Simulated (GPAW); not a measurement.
# HgS (P3_221): changed settings of a GW run in GPAW

Aim: change inputs of a GW run on HgS (P3_221) and see what moves.

Main program and level: GPAW 26.7.0; PBE and many-body steps on it, plane waves.

### 1. Set-up

The structure is trigonal, space group P3_221 (No. 154). Conventional cell: a = 4.431 Å, b = 4.431 Å, c = 9.746 Å, α = 90.00°, β = 90.00°, γ = 120.00°. Nearest to Hg lie 2 S at 2.39 Å. S has 2 Hg at 2.39 Å nearest. Farther neighbours and most contacts between anions are not listed.

Structure file:

```cif
data_structure
_symmetry_space_group_name_H-M 'P 1'
_symmetry_Int_Tables_number 1
_cell_length_a 4.4307
_cell_length_b 4.4307
_cell_length_c 9.7456
_cell_angle_alpha 90.000
_cell_angle_beta 90.000
_cell_angle_gamma 120.000
_cell_volume 165.69
loop_
_atom_site_label
_atom_site_type_symbol
_atom_site_fract_x
_atom_site_fract_y
_atom_site_fract_z
_atom_site_occupancy
Hg1 Hg 0.24155 0.00000 0.66667 1
Hg2 Hg 0.75845 0.75845 0.00000 1
Hg3 Hg 0.00000 0.24155 0.33333 1
S4 S 0.54349 0.00000 0.16667 1
S5 S 0.45651 0.45651 0.50000 1
S6 S 0.00000 0.54349 0.83333 1
```

The cell and positions are those that the Materials Project relaxed with its own functionals (PBE, PBE+U or r2SCAN), kept fixed. Spin-orbit coupling is left out unless a step names it.

### 2. Base

This step: GPAW 26.7.0; G0W0 on PBE, plane waves, PAW.

G0W0 replaces the xc potential by the self-energy, built once from these orbitals. Only a window of levels is corrected, while the sums run over the empty bands that the input names.

run.py

```python
import json
import numpy as np
from gpaw.mpi import world
from gpaw.response.g0w0 import G0W0

gw = G0W0('full.gpw',
    filename='gw',
    kpts=[0, 1],
    bands=(34, 38),
    ecut=30,
    nbands=61,
    integrate_gamma='WS',
    ppa=True)
gw.calculate()
res = {mode: {k: v for k, v in r.items() if k != 'sigma_eskwn'}
       for mode, r in gw.all_results.items()}

if world.rank == 0:
    with open('result.json', 'w') as f:
        json.dump(res, f, default=lambda x: x.tolist())
```

Started as:

```console
> mpirun -n 4 gpaw python run.py
```

Numbers of over 12 decimals in the logs are rounded to 6 here.

The log of the run:

```text
Using integrator: PointIntegrator
FrequencyGridDescriptor(from 0.000+0.000j to 0.000+27.211j eV, 2 points)
Nonperiodic BCs:  [False False False]
Using integrator: PointIntegrator
FrequencyGridDescriptor(from 0.000+0.000j to 0.000+27.211j eV, 2 points)
Nonperiodic BCs:  [False False False]
  ___  _ _ _
 |   || | | |
 | | || | | |
 |__ ||_____|
 |___|

BZ k-points: Symmetries present (total): 2

  [... matrices ...]
18 k-points: 3 x 3 x 2 Monkhorst-Pack grid + [0.000000,0.000000,1/4]
8 k-points in the irreducible part of the Brillouin zone
       k-points in crystal coordinates                weights
   0:     0.00000000    0.00000000    0.00000000          1/18
   1:     0.00000000    0.00000000    0.50000000          1/18
   2:     0.33333333   -0.33333333    0.00000000          2/18
   3:     0.33333333   -0.33333333    0.50000000          2/18
   4:     0.33333333    0.00000000    0.00000000          4/18
   5:     0.33333333    0.00000000    0.50000000          4/18
   6:     0.33333333    0.33333333    0.00000000          2/18
   7:     0.33333333    0.33333333    0.50000000          2/18

Distributing spins, k-points and bands (1 x 2 x 4) over 4 processes
Number of blocks: 1

Quasi particle states:
k-points (IBZ indices): [0, 1]
Band range: (34, 38)
  [... matrices ...]
Computational parameters:
Plane wave cut-off: 30 eV
Number of bands: 61
Coulomb cutoff: None
Broadening: 0.1 eV

fxc modes: GW
Kernel: RPA
Using Godby-Needs plasmon-pole approximation:
  Fitting energy: i*E0, E0 = 1.000 Hartree
Summing all q:

Calculating screened Coulomb potential
No Coulomb truncation
FrequencyGridDescriptor(from 0.000+0.000j to 0.000+27.211j eV, 2 points)
Removing empty qpoint cache files...

Calculating chi0 body with:
    Ground state adapter containing:
    Number of spins: 1
    Number of kpoints: 18
    Number of irreducible kpoints: 8
    Number of completely occupied states: 36
    Number of partially occupied states: 36
    Occupied states memory: 15.1875 M / cpu

    Linear response parametrization:
    q_c: [0.0, 0.0, 0.0]
    Number of frequency points: 2
    Planewave cutoff: 30.0
    Number of bands: 61
    Number of planewaves: 51
    Broadening (eta): 1e-06
    comm.size: 4
    kncomm.size: 4
    blockcomm.size: 1

    Memory estimate of potentially large arrays:
        chi0_wGG: 0.079376 M / cpu
Integrating chi0 body.

Symmetries of q_c:
    Direct symmetries (Uq -> q): 2
    Indirect symmetries (TUq -> q): 2
In total 4 allowed symmetries.

  [... matrices ...]
8 groups of equivalent kpoints. 55.555556% reduction.

Integral kind: response function
Integrating chi0 head and wings.

Symmetries of q_c:
    Direct symmetries (Uq -> q): 2
    Indirect symmetries (TUq -> q): 2
In total 4 allowed symmetries.

  [... matrices ...]
8 groups of equivalent kpoints. 55.555556% reduction.

Integral kind: response function wings

Calculating chi0 body with:
    Ground state adapter containing:
    Number of spins: 1
    Number of kpoints: 18
    Number of irreducible kpoints: 8
    Number of completely occupied states: 36
    Number of partially occupied states: 36
    Occupied states memory: 15.1875 M / cpu

[... the further q-points ...]

Results:
f:      Occupation numbers
eps:     KS-eigenvalues [eV]
vxc:     KS vxc [eV]
exx:     Exact exchange [eV]
sigma:   Self-energies [eV]
dsigma:  Self-energy derivatives
Z:       Renormalization factors
qp:      QP-energies [eV]

k-point 0 (0): (0.000, 0.000, 0.000)                GW
band       f     eps     vxc     exx   sigma  dsigma       Z      qp
                                                                   GW
  34   1.000   2.929 -16.765 -19.931   3.394  -0.291   0.775   3.106
  35   1.000   2.929 -16.765 -19.931   3.393  -0.291   0.775   3.105
  36   0.000   4.652 -17.660 -14.468  -1.731  -0.240   0.806   5.830
  37   0.000   6.408 -13.493  -9.459  -2.448  -0.230   0.813   7.698

k-point 1 (1): (0.000, 0.000, 0.500)                GW
band       f     eps     vxc     exx   sigma  dsigma       Z      qp
                                                                   GW
  34   1.000   2.940 -16.909 -20.091   3.384  -0.290   0.775   3.097
  35   1.000   2.940 -16.909 -20.091   3.384  -0.290   0.775   3.097
  36   0.000   5.447 -16.869 -13.052  -2.080  -0.242   0.805   6.845
  37   0.000   5.447 -16.869 -13.052  -2.080  -0.242   0.805   6.845
```

The job ended after 19 s (4 MPI ranks of Arm Neoverse V1, shared host; peak memory 1.7 GiB).

This step gave:

```
G0W0 gap on the points computed              : 2.724 eV
least direct G0W0 gap on the computed points : 2.724 eV
Z at the valence top                         : 0.7747
Z at the conduction bottom                   : 0.8062
starting gap on the mesh                     : 1.712 eV
k of the valence top                         : 0, 0, 0
k of the conduction bottom                   : 0, 0, 0
```

The gap on the mesh goes from 1.71 eV to 2.72 eV, a correction of +1.01 eV.

### 3. Fit frequency of the plasmon pole

run.py: that of step 2 with these lines changed.

```diff
@@ -9,6 +9,7 @@
     bands=(34, 38),
-    ecut=30,
-    nbands=61,
+    ecut=40,
+    nbands=95,
     integrate_gamma='WS',
-    ppa=True)
+    ppa=True,
+    E0=10.0)
 gw.calculate()
```

Started as:

```console
> mpirun -n 4 gpaw python run.py
```

The log of the run:

```text
Using integrator: PointIntegrator
FrequencyGridDescriptor(from 0.000+0.000j to 0.000+10.000j eV, 2 points)
Nonperiodic BCs:  [False False False]
Using integrator: PointIntegrator
FrequencyGridDescriptor(from 0.000+0.000j to 0.000+10.000j eV, 2 points)
Nonperiodic BCs:  [False False False]
  ___  _ _ _
 |   || | | |
 | | || | | |
 |__ ||_____|
 |___|

BZ k-points: Symmetries present (total): 2

  [... matrices ...]
18 k-points: 3 x 3 x 2 Monkhorst-Pack grid + [0.000000,0.000000,1/4]
8 k-points in the irreducible part of the Brillouin zone
       k-points in crystal coordinates                weights
   0:     0.00000000    0.00000000    0.00000000          1/18
   1:     0.00000000    0.00000000    0.50000000          1/18
   2:     0.33333333   -0.33333333    0.00000000          2/18
[...]
6:     0.33333333    0.33333333    0.00000000          2/18
   7:     0.33333333    0.33333333    0.50000000          2/18

Distributing spins, k-points and bands (1 x 2 x 4) over 4 processes
Number of blocks: 1

Quasi particle states:
k-points (IBZ indices): [0, 1]
Band range: (34, 38)
  [... matrices ...]
Computational parameters:
Plane wave cut-off: 40 eV
Number of bands: 95
Coulomb cutoff: None
Broadening: 0.1 eV

fxc modes: GW
Kernel: RPA
Using Godby-Needs plasmon-pole approximation:
  Fitting energy: i*E0, E0 = 0.367 Hartree
Summing all q:

Calculating screened Coulomb potential
No Coulomb truncation
FrequencyGridDescriptor(from 0.000+0.000j to 0.000+10.000j eV, 2 points)
Removing empty qpoint cache files...

Calculating chi0 body with:
    Ground state adapter containing:
    Number of spins: 1
    Number of kpoints: 18
    Number of irreducible kpoints: 8
    Number of completely occupied states: 36
    Number of partially occupied states: 36
[...]
q_c: [0.0, 0.0, 0.0]
    Number of frequency points: 2
    Planewave cutoff: 40.0
    Number of bands: 95
    Number of planewaves: 95
    Broadening (eta): 1e-06
    comm.size: 4
    kncomm.size: 4
    blockcomm.size: 1

    Memory estimate of potentially large arrays:
        chi0_wGG: 0.275421 M / cpu
Integrating chi0 body.

Symmetries of q_c:
    Direct symmetries (Uq -> q): 2
    Indirect symmetries (TUq -> q): 2
In total 4 allowed symmetries.

  [... matrices ...]
8 groups of equivalent kpoints. 55.555556% reduction.

Integral kind: response function
Integrating chi0 head and wings.

Symmetries of q_c:
    Direct symmetries (Uq -> q): 2
    Indirect symmetries (TUq -> q): 2
In total 4 allowed symmetries.

  [... matrices ...]
8 groups of equivalent kpoints. 55.555556% reduction.

Integral kind: response function wings

Calculating chi0 body with:
    Ground state adapter containing:
    Number of spins: 1
    Number of kpoints: 18
    Number of irreducible kpoints: 8
    Number of completely occupied states: 36
    Number of partially occupied states: 36
    Occupied states memory: 15.1875 M / cpu

[... the further q-points ...]

Results:
f:      Occupation numbers
eps:     KS-eigenvalues [eV]
vxc:     KS vxc [eV]
exx:     Exact exchange [eV]
sigma:   Self-energies [eV]
dsigma:  Self-energy derivatives
Z:       Renormalization factors
qp:      QP-energies [eV]

k-point 0 (0): (0.000, 0.000, 0.000)                GW
band       f     eps     vxc     exx   sigma  dsigma       Z      qp
                                                                   GW
  34   1.000   2.929 -16.765 -19.931   3.089  -0.326   0.754   2.871
  35   1.000   2.929 -16.765 -19.931   3.089  -0.326   0.754   2.871
  36   0.000   4.652 -17.660 -14.468  -2.013  -0.273   0.785   5.578
[...]
k-point 1 (1): (0.000, 0.000, 0.500)                GW
band       f     eps     vxc     exx   sigma  dsigma       Z      qp
                                                                   GW
[...]
36   0.000   5.447 -16.869 -13.052  -2.445  -0.277   0.783   6.522
  37   0.000   5.447 -16.869 -13.052  -2.445  -0.277   0.783   6.522
```

The job ended after 36 s (4 MPI ranks; peak memory 1.7 GiB; 2.4 min of CPU time).

This step gave:

| Quantity | Value |
| --- | --- |
| G0W0 gap on the points computed | 2.706 eV |
| least direct G0W0 gap on the computed points | 2.706 eV |
| Z at the valence top | 0.7550 |
| Z at the conduction bottom | 0.7855 |
| starting gap on the mesh | 1.712 eV |
| k of the valence top | 0, 0, 0.5 |
| k of the conduction bottom | 0, 0, 0 |

Against G0W0 in GPAW (3×3×2 mesh, 61 bands, screening to 30 eV, Godby-Needs plasmon pole), the gap moves by −0.018 eV.

### 4. No empty band in the sums

run.py: that of step 3 with these lines changed.

```diff
@@ -10,6 +10,5 @@
     ecut=40,
-    nbands=95,
+    nbands=36,
     integrate_gamma='WS',
-    ppa=True,
-    E0=10.0)
+    ppa=True)
 gw.calculate()
```

Started as:

```console
> mpirun -n 4 gpaw python run.py
```

The log of the run:

```text
Using integrator: PointIntegrator
FrequencyGridDescriptor(from 0.000+0.000j to 0.000+27.211j eV, 2 points)
Nonperiodic BCs:  [False False False]
Using integrator: PointIntegrator
FrequencyGridDescriptor(from 0.000+0.000j to 0.000+27.211j eV, 2 points)
Nonperiodic BCs:  [False False False]
  ___  _ _ _
 |   || | | |
 | | || | | |
 |__ ||_____|
 |___|

BZ k-points: Symmetries present (total): 2

  [... matrices ...]
18 k-points: 3 x 3 x 2 Monkhorst-Pack grid + [0.000000,0.000000,1/4]
8 k-points in the irreducible part of the Brillouin zone
       k-points in crystal coordinates                weights
   0:     0.00000000    0.00000000    0.00000000          1/18
   1:     0.00000000    0.00000000    0.50000000          1/18
   2:     0.33333333   -0.33333333    0.00000000          2/18
[...]
6:     0.33333333    0.33333333    0.00000000          2/18
   7:     0.33333333    0.33333333    0.50000000          2/18

Distributing spins, k-points and bands (1 x 2 x 4) over 4 processes
Number of blocks: 1

Quasi particle states:
k-points (IBZ indices): [0, 1]
Band range: (34, 38)
  [... matrices ...]
Computational parameters:
Plane wave cut-off: 40 eV
Number of bands: 36
Coulomb cutoff: None
Broadening: 0.1 eV

fxc modes: GW
Kernel: RPA
Using Godby-Needs plasmon-pole approximation:
  Fitting energy: i*E0, E0 = 1.000 Hartree
Summing all q:

Calculating screened Coulomb potential
No Coulomb truncation
FrequencyGridDescriptor(from 0.000+0.000j to 0.000+27.211j eV, 2 points)
Removing empty qpoint cache files...

Calculating chi0 body with:
    Ground state adapter containing:
    Number of spins: 1
    Number of kpoints: 18
    Number of irreducible kpoints: 8
    Number of completely occupied states: 36
    Number of partially occupied states: 36
[...]
q_c: [0.0, 0.0, 0.0]
    Number of frequency points: 2
    Planewave cutoff: 40.0
    Number of bands: 36
    Number of planewaves: 95
    Broadening (eta): 1e-06
    comm.size: 4
    kncomm.size: 4
    blockcomm.size: 1

    Memory estimate of potentially large arrays:
        chi0_wGG: 0.275421 M / cpu
Integrating chi0 body.

Symmetries of q_c:
    Direct symmetries (Uq -> q): 2
    Indirect symmetries (TUq -> q): 2
In total 4 allowed symmetries.

  [... matrices ...]
8 groups of equivalent kpoints. 55.555556% reduction.

Integral kind: response function
Integrating chi0 head and wings.

Symmetries of q_c:
    Direct symmetries (Uq -> q): 2
    Indirect symmetries (TUq -> q): 2
In total 4 allowed symmetries.

  [... matrices ...]
8 groups of equivalent kpoints. 55.555556% reduction.

Integral kind: response function wings

Calculating chi0 body with:
    Ground state adapter containing:
    Number of spins: 1
    Number of kpoints: 18
    Number of irreducible kpoints: 8
    Number of completely occupied states: 36
    Number of partially occupied states: 36
    Occupied states memory: 15.1875 M / cpu

[... the further q-points ...]

Results:
f:      Occupation numbers
eps:     KS-eigenvalues [eV]
vxc:     KS vxc [eV]
exx:     Exact exchange [eV]
sigma:   Self-energies [eV]
dsigma:  Self-energy derivatives
Z:       Renormalization factors
qp:      QP-energies [eV]

k-point 0 (0): (0.000, 0.000, 0.000)                GW
band       f     eps     vxc     exx   sigma  dsigma       Z      qp
                                                                   GW
  34   1.000   2.929 -16.765 -19.931     nan     nan     nan     nan
  35   1.000   2.929 -16.765 -19.931     nan     nan     nan     nan
  36   0.000   4.652 -17.660 -14.468     nan     nan     nan     nan
[...]
k-point 1 (1): (0.000, 0.000, 0.500)                GW
band       f     eps     vxc     exx   sigma  dsigma       Z      qp
                                                                   GW
[...]
36   0.000   5.447 -16.869 -13.052     nan     nan     nan     nan
  37   0.000   5.447 -16.869 -13.052     nan     nan     nan     nan
```

The job ended after 10 s (4 MPI ranks; peak memory 1.7 GiB).

The run ended normally, though the input holds a fault or crude settings.

The fault put into this input: no empty band in the sums.

### 5. The runs together

Times are wall times on 4 MPI ranks of Arm Neoverse V1, shared host, good to a factor of about two.

```csv
run,mesh,bands,screening cutoff (eV),DFT gap (eV),gap on the mesh (eV),direct (eV),time
base,3×3×2,61,30,1.712,2.724,2.724,19 s
fit frequency of the plasmon pole,3×3×2,95,40,1.712,2.706,2.706,36 s
```

### 6. Summary of results

| Quantity | Value |
| --- | --- |
| base | 2.724 eV |
| fit frequency of the plasmon pole | 2.706 eV |
| known limits | not at the basis limit; no spin-orbit coupling; coarse k mesh |

In words: Fit frequency of the plasmon pole: −0.018 eV against base (keys changed: ecut_chi, nbands and E0; the shift is their joint effect). Bands and cutoff are finite, so the gap is not at the basis limit. The miss can reach some tenths of an eV and take either sign; the mesh is an error of its own. These stock PAW sets were not made for GW. In the G0W0 runs levels were corrected at 2 k points alone, so a gap called «on the mesh» is the least over those, and an edge elsewhere would be missed. The 3×3×2 mesh is coarse for this cell, which bears on the long-range parts of exchange and screening. The many-body steps are scalar-relativistic: spin-orbit coupling is not in them.

[Paths, hosts, dates, memory and timing lines, banners, echoed tables and standing remarks are left out of the program output.]

[Logs are printed without paths, hosts, clocks, repeated set-up lines and the standing remarks that a program may print on its own settings, such as how far it seeks lower states.]

[Runs of the session that timed out or met a known fault of the program may be left out.]

[Hosts, paths, dates, database ids (printed as entryN), source tags and the programs' standing remarks are cut or masked in the printed files.]
